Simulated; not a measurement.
# V_O-H in SiO2 (P3_121), charge +2, part 2 of 2

Aim: the structure, spin and electronic states of V_O-H in SiO2 (P3_121) with charge +2. The model is a cell of 72 host atoms with 1 O taken out and 1 H put in.

Plane-wave PAW DFT, r2SCAN; relaxation and single points of a defect supercell at fixed charge in a uniform background.

So far. Step 2 (Relaxing the atoms, r2SCAN): Neighbours of the added atoms: H72: Si10 1.63, Si29 1.68, O15 2.50 Å.

## (3) Single point on the relaxed structure

Level of this step: plane-wave PAW DFT, r2SCAN; single point of a charged defect supercell on the structure relaxed with r2SCAN; PAW set soft_1.

The relaxed structure is kept and the sampling changed to a 2×2×2 shifted mesh. This run also reports how far each state near the gap is spread, and the spin density at the nuclei.

The sampling is now a 2×2×2 shifted mesh.

Contents of qp2_M1.point/input.yaml:

```yaml
crystal:
  checkpoint: "../qp2_M1.relax_smeared.run"
  host: checkpoint
total_charge: 2
basis:
  ecutwfc: 500
  xc_grid: 2
hamiltonian:
  xc: r2scan
  pseudopotentials: { kind: paw, paw: { folder: soft_1 } }
kpoints:
  mp_grid: { grid: [2, 2, 2], shift: [0.5, 0.5, 0.5] }
magnetization:
  spin_polarized: true
  initial_magnetization: 1
  spin_locking: { lock_magnetization: hard }
scf:
  occupations: { method: fermi_dirac, width: 0.01 }
  max_iter: 60
output:
  forces: true
  eigenvalues: true
  charged_corrections:
    epsilon: [2.49, 2.49, 2.52]
    static_epsilon: [4.64, 4.64, 4.86]
    defect_position: [0.293394, 0.427913, 0.558959]
  eigenstates: { localisation: true }
  populations: true
  efg: {}
checkpoint:
  read: "../qp2_M1.relax_smeared.run"
  write: "../qp2_M1.point.run"
  compress: false
  write_wavefunctions: false
  write_every: 100000
```

Launch:

```console
dft run input.yaml --threads 8 --pin off --max-ram 15073MiB --backend cpu --events-out ev --progress --plain --runs-dir out
```

Numbers of over 12 decimals in the logs are rounded to 6 here.

The log of the run:

```text
[...]
crystal.checkpoint: the structure is that of <dir>, a `relax` run, at its step 10: its result, under r2scan at a charge of 2 e; 72 atoms read, 0 with a starting moment; crystal.structure_sha256 for this input is
[...]
Crystal: 72 atoms, lattice volume = 908.797 Å³
Basis set: ecut = 500 eV, 23025 PW (Γ), exchange–correlation on 144×144×160 points (8 copies of the dense FFT grid, shifted against one another)
Bands: 261, of which v1, the nominal top of the filled ones, is band 189 counted from 1 (188 counted from 0)
Symmetry: 1 space group operations
[...]
k-points: 4 of 8 (time reversal used)
[...]
Stability of the state it starts from, as read at its close in the collinear treatment: not read, because the mixer in use, unlike msr1, does not test its closes by its own steps (another_mixer); its run was given moments
Starting moments: Σ|m| = 1 μB on 72 of 72 sites; this step starts from the density that it was given
[...]
SCF iter   1: F=—  HF=-42173.652230 eV  |F-HF|=—  |Δ(HF+E_count)|=         —  Δρ=1.52e-3 (↑3.85e-5 ↓1.52e-3)  dr2=2.90e-2  dr2_τ=4.11e-4  dr2_m=4.83e-3  M=1.000 μB ∫|m|=1.159 μB  β_m=1.20  ethr=7.96e-6  ⟨swp⟩=8.0  Hψ=16393  notcnv=0
[...]
spin=Collinear: Kerker preconditioning applied to the charge; magnetization (m = ρ↑ − ρ↓) channel mixes plain (no charge-response kernel on spin).
SCF iter   2: F=—  HF=-42173.650826 eV  |F-HF|=—  |Δ(HF+E_count)|=   1.40e-3  Δρ=6.21e-4 (↑5.19e-4 ↓6.21e-4)  dr2=2.10e-2  dr2_τ=3.74e-5  dr2_m=7.53e-5  M=1.000 μB ∫|m|=1.155 μB  β_m=1.20  ethr=7.68e-6  ⟨swp⟩=2.9  Hψ=3293  notcnv=0  κ⁻¹=1.0e0(r=1)
[...]
SCF iter  22: F=-42173.651324 eV  HF=-42173.651324 eV  |F-HF|=8.27e-9  |Δ(HF+E_count)|=   9.87e-9  Δρ=4.51e-7 (↑4.17e-7 ↓4.51e-7)  dr2=1.01e-8  dr2_τ=6.78e-11  dr2_m=9.63e-11  M=1.000 μB ∫|m|=1.154 μB  ethr=5.68e-12  ⟨swp⟩=2.8  Hψ=4021  notcnv=0
SCF 1 converged in 22 iterations: F = -42173.651324 eV  dr2 = 1.01e-8
[...]
this state was not tested for a lower state beside it, because the mixer in use, unlike msr1, does not test its closes by its own steps (another_mixer; see scf.mixing.algorithm and scf.lower_state_search)
SCF converged after 22 iterations
Magnetization: 1.0000 μB (189.0000 up, 188.0000 down)
Absolute magnetization: 1.1541 μB (∫|ρ↑−ρ↓|, with the PAW one-centre terms)
[...]
Per-site moments (μB) at R_I (Å): [(-0.000528125, 0.665374), (-0.000381282, 0.663008), (-0.000566288, 0.664308), [... 69 left out ...]
Free energy (F): -42173.651324 eV
[...]
Internal energy: -42173.639152 eV  (E = F + TS)
E sigma→0 (E₀):  -42173.645238 eV
Entropy (-TS):   -0.012172 eV (-0.169 meV/atom)
Fermi energy:    1.933645 (↑ 4.598118, ↓ 1.933631) eV
[...]
--- Forces (eV/Å), atoms counted from 1 ---
  atom   1  Si    -0.00581934    -0.00474501    -0.02022096
  atom   2  Si     0.00962399     0.00631525     0.02343918
  [... 1 atom left out ...]
  atom   4  O      0.00265512     0.00271969    -0.00861554
  [... 4 atoms left out ...]
  atom   9  O      0.00201673     0.00020102    -0.00066825
  atom  10  Si     0.01252882    -0.00982099     0.00400778
  [... 3 atoms left out ...]
  atom  14  O      0.00499363     0.01007153    -0.00581612
  atom  15  O     -0.00783298     0.00830870    -0.01004088
  [... 9 atoms left out ...]
  atom  25  O     -0.00476525    -0.00077104    -0.03402752
  [... 3 atoms left out ...]
  atom  29  Si     0.00433326    -0.01004072    -0.00411780
  [... 3 atoms left out ...]
  atom  33  O     -0.00160312     0.00464508    -0.00372060
  atom  34  O      0.00903908     0.00534339     0.00492861
  [... 37 atoms left out ...]
  atom  72  H     -0.01046508    -0.00849331    -0.00529044
  max |Σ_I F_I| component: 9.77e-4 eV/Å
--- PAW observables at the nuclei: V_zz in 10²¹ V/m², potentials from the cell's mean, atoms counted from 1 ---
  [... 6 lines on atoms farther from the defect left out ...]
  atom   4  O  V_zz =    +9.477792   η = 0.3321   by run symmetry: allowed
            electrostatic potential = -618.646066 V   contact ρ = 2152.069710 e/Å³   contact ρ_s (e/Å³): all electrons +0.000127, valence +0.004067
  [... 8 lines on atoms farther from the defect left out ...]
  atom   9  O  V_zz =    +9.249340   η = 0.3546   by run symmetry: allowed
[...]
atom  10  Si V_zz =    +5.883109   η = 0.1221   by run symmetry: allowed
[...]
atom  14  O  V_zz =    +9.035031   η = 0.0523   by run symmetry: allowed
[...]
atom  15  O  V_zz =    +9.242400   η = 0.2078   by run symmetry: allowed
[...]
atom  25  O  V_zz =    +8.576559   η = 0.1752   by run symmetry: allowed
[...]
atom  29  Si V_zz =    +6.954421   η = 0.2084   by run symmetry: allowed
[...]
atom  33  O  V_zz =    +9.572712   η = 0.2596   by run symmetry: allowed
[...]
atom  34  O  V_zz =    +9.190075   η = 0.1511   by run symmetry: allowed
[...]
atom  72  H  V_zz =    +1.696128   η = 0.0920   by run symmetry: allowed
[...]
F Makov-Payne    = n/a  (the rows are of the electrons' constant alone; dft place-levels tells what screens the charge)
[...]
--- Band table (eV; the first three rows and the last of 8) ---
[...]
[... further k-points left out ...]
--- Löwdin populations: 72 sites ---
  site symbol       q [e]    m [muB]
     0     Si      2.1838    -0.0039
     1     Si      2.1773    -0.0027
  [... 1 atom left out ...]
     3      O      6.7628     0.0023
  [... 4 atoms left out ...]
     8      O      6.7637     0.0026
     9     Si      2.2593    -0.0005
  [... 3 atoms left out ...]
    13      O      6.7616     0.0018
    14      O      6.7652     0.0015
  [... 9 atoms left out ...]
    24      O      6.7745     0.0285
  [... 3 atoms left out ...]
    28     Si      2.2417    -0.0003
  [... 3 atoms left out ...]
    32      O      6.7595     0.0020
    33      O      6.7577     0.0014
  [... 37 atoms left out ...]
    71      H      1.1993     0.0003
  spilling = 0.013631 (of n_electrons = 377.000000)
```

Elapsed: 3.4 min, on 8 threads of Arm Neoverse V2, shared host; peak memory 10 GiB.

In the SCF lines HF is the Harris–Foulkes energy and dr2 the Hartree energy of the density residual, in eV; the loop may stop once dr2 is under the threshold and the program's other checks hold. Hψ counts applications of the Hamiltonian.

Under r2SCAN at a 2×2×2 shifted mesh the largest force component on this structure is 0.09 eV/Å.

States next to the filling edge at the first k-point, on the run's own zero (eigenstates.tsv). The participation number counts the atoms that a state is spread over, of 72; bands count from 0.

| spin | band | energy (eV) | occupation | participation | largest share on | share |
| --- | --- | --- | --- | --- | --- | --- |
| down | 182 | 1.723 | 1.00 | 31.1 | O49 | 0.05 |
| down | 183 | 1.779 | 1.00 | 28.6 | O71 | 0.09 |
| down | 184 | 1.846 | 1.00 | 32.8 | O60 | 0.07 |
| down | 185 | 1.851 | 1.00 | 26.5 | O7 | 0.08 |
| down | 186 | 1.898 | 0.97 | 35.1 | O24 | 0.06 |
| down | 187 | 1.912 | 0.89 | 31.7 | O67 | 0.06 |
| down | 188 | 1.945 | 0.24 | 30.9 | O62 | 0.06 |
| down | 189 | 7.343 | 0.00 | 6.2 | H72 | 0.28 |
| down | 190 | 9.391 | 0.00 | 60.6 | H72 | 0.05 |
| down | 191 | 9.830 | 0.00 | 21.6 | H72 | 0.17 |
| down | 192 | 9.945 | 0.00 | 27.4 | H72 | 0.13 |
| up | 183 | 1.699 | 1.00 | 31.5 | O71 | 0.07 |
| up | 184 | 1.767 | 1.00 | 32.6 | O60 | 0.07 |
| up | 185 | 1.790 | 1.00 | 23.4 | O7 | 0.09 |
| up | 186 | 1.821 | 1.00 | 35.4 | O17 | 0.06 |
| up | 187 | 1.831 | 1.00 | 34.1 | O67 | 0.06 |
| up | 188 | 1.854 | 1.00 | 34.8 | O60 | 0.06 |
| up | 189 | 7.342 | 0.00 | 6.2 | H72 | 0.28 |
| up | 190 | 9.380 | 0.00 | 61.0 | H72 | 0.04 |
| up | 191 | 9.822 | 0.00 | 21.8 | H72 | 0.16 |
| up | 192 | 9.937 | 0.00 | 28.1 | H72 | 0.13 |
| up | 193 | 10.189 | 0.00 | 46.4 | Si29 | 0.04 |

Valence electrons by atom (Löwdin), nearest atoms first, with the excess over far atoms of the same element, which can also hold differences between inequivalent host sites (the log counts sites from 0):

| atom | distance from the centre (Å) | electrons | excess |
| --- | --- | --- | --- |
| H72 | 0.18 | 1.199 | - |
| Si29 | 1.68 | 2.242 | 0.059 |
| Si10 | 1.69 | 2.259 | 0.076 |
| O33 | 2.42 | 6.759 | -0.009 |
| O4 | 2.53 | 6.763 | -0.006 |
| O9 | 2.57 | 6.764 | -0.005 |
| O14 | 2.59 | 6.762 | -0.007 |
| O34 | 2.61 | 6.758 | -0.011 |

The atoms' spheres hold 0.82 of the 1 μB, none over 0.04 μB.

Isotropic hyperfine couplings from the contact spin densities (Fermi contact term with core polarisation, no dipolar part), the largest:

| atom | isotope | distance from the centre (Å) | contact spin density (e/Å³) | A (MHz) |
| --- | --- | --- | --- | --- |
| Si56 | 29Si | 5.86 | -0.0504 | 6.6 |
| Si19 | 29Si | 5.68 | -0.0486 | 6.4 |
| Si36 | 29Si | 6.62 | -0.0477 | 6.3 |
| Si65 | 29Si | 4.18 | -0.0465 | 6.1 |
| Si63 | 29Si | 4.21 | -0.0430 | 5.7 |
| Si28 | 29Si | 5.93 | -0.0425 | 5.6 |
| Si46 | 29Si | 4.52 | -0.0414 | 5.4 |
| Si45 | 29Si | 4.69 | -0.0369 | 4.9 |
| Si54 | 29Si | 6.35 | -0.0359 | 4.7 |
| Si20 | 29Si | 4.40 | -0.0339 | 4.5 |

From the caveats of place-levels on the r2SCAN run of this state at a 2×2×2 shifted mesh, each cut to its opening words:

- charge +2 (1 μB): it parts from the run at its places by a charge that spreads by about 2 Å along one vector (1.5 Å or more is wide), by its potential at epsilon [2.49, 2.49, [...]
- charge +2 (1 μB): a band-filling correction moves a carrier to the host's band edge, which changes its energy by -0.758 eV
- charge +2 (1 μB): its alignment with the host at atomic sites is doubtful: the mean over the far sites moves by +0.1247 eV from their farther parts to their nearer, more than [...]
- charge +2 (1 μB): its displacements don't fall off away from the defect: farther atoms stand 0.026 Å off the host's places
- charge +2 (1 μB): flagged: stability check not made

## (4) Summary of results

```
charge                                                                 : +2
total moment                                                           : 1.00 μB, locked in the input
energy gained in the first finished relaxation of this state as set up : 3.30 eV, from the start as set up
largest displacement from the places given at the start                : 0.25 Å
atoms nearest to the centre                                            : H 0.18, Si 1.68, Si 1.69, O 2.42, O 2.53, O 2.57, O 2.59, O 2.61 Å
states at the filling edge                                             : filled in part
```

At charge +2 the cell relaxes by 3.30 eV from its start (a figure that depends in part on that start) in its first finished relaxation; after the last one (r2SCAN) atoms stand up to 0.25 Å from the places given at the start. place-levels (r2SCAN) holds charge +2 at 1 μB, and puts (+2/+1) at 0.00 eV (with band filling) above the valence top, with a gap of 6.60 eV. The energy fell by 3.297 eV from the randomly displaced start; against the sites as typed, O33 ends farthest off, by 0.25 Å, once the mean shift is taken out. Against a neutral run at the same places, place-levels reads the difference in charge as wide (2.03 Å where it is widest against the cell, wide from 1.48 Å); the carrier so read can be that of either run. Under r2SCAN at a 2×2×2 shifted mesh, some levels at the filling edge are filled in part, under a smearing of 0.01 eV. Under r2SCAN at a 2×2×2 shifted mesh, the place-levels run that reads this state adds a band-filling term of -0.76 eV, which it does where it finds carriers beyond a band edge of the host. Under r2SCAN the spin or a carrier reads as spread out; as far as it is, those hyperfine couplings shrink as the cell grows and aren't those of a centre alone. Fixed occupations did not converge here, and a width of 0.01 eV did. What this leaves open: r2SCAN makes the gap too small and tends to spread out bound carriers.

[Logs are printed without paths, hosts, clocks, repeated set-up lines and the standing remarks that a program may print on its own settings, such as how far it seeks lower states.]

[Hosts, paths, dates, database ids (printed as entryN), source tags and the programs' standing remarks are cut or masked in the printed files.]

[A defect's name tells the site on which it was built; relaxed atoms can leave that site.]

[For some hosts the program warned that the k-mesh of the response run may be too coarse for force constants and the static dielectric constant; such warnings are not shown here.]
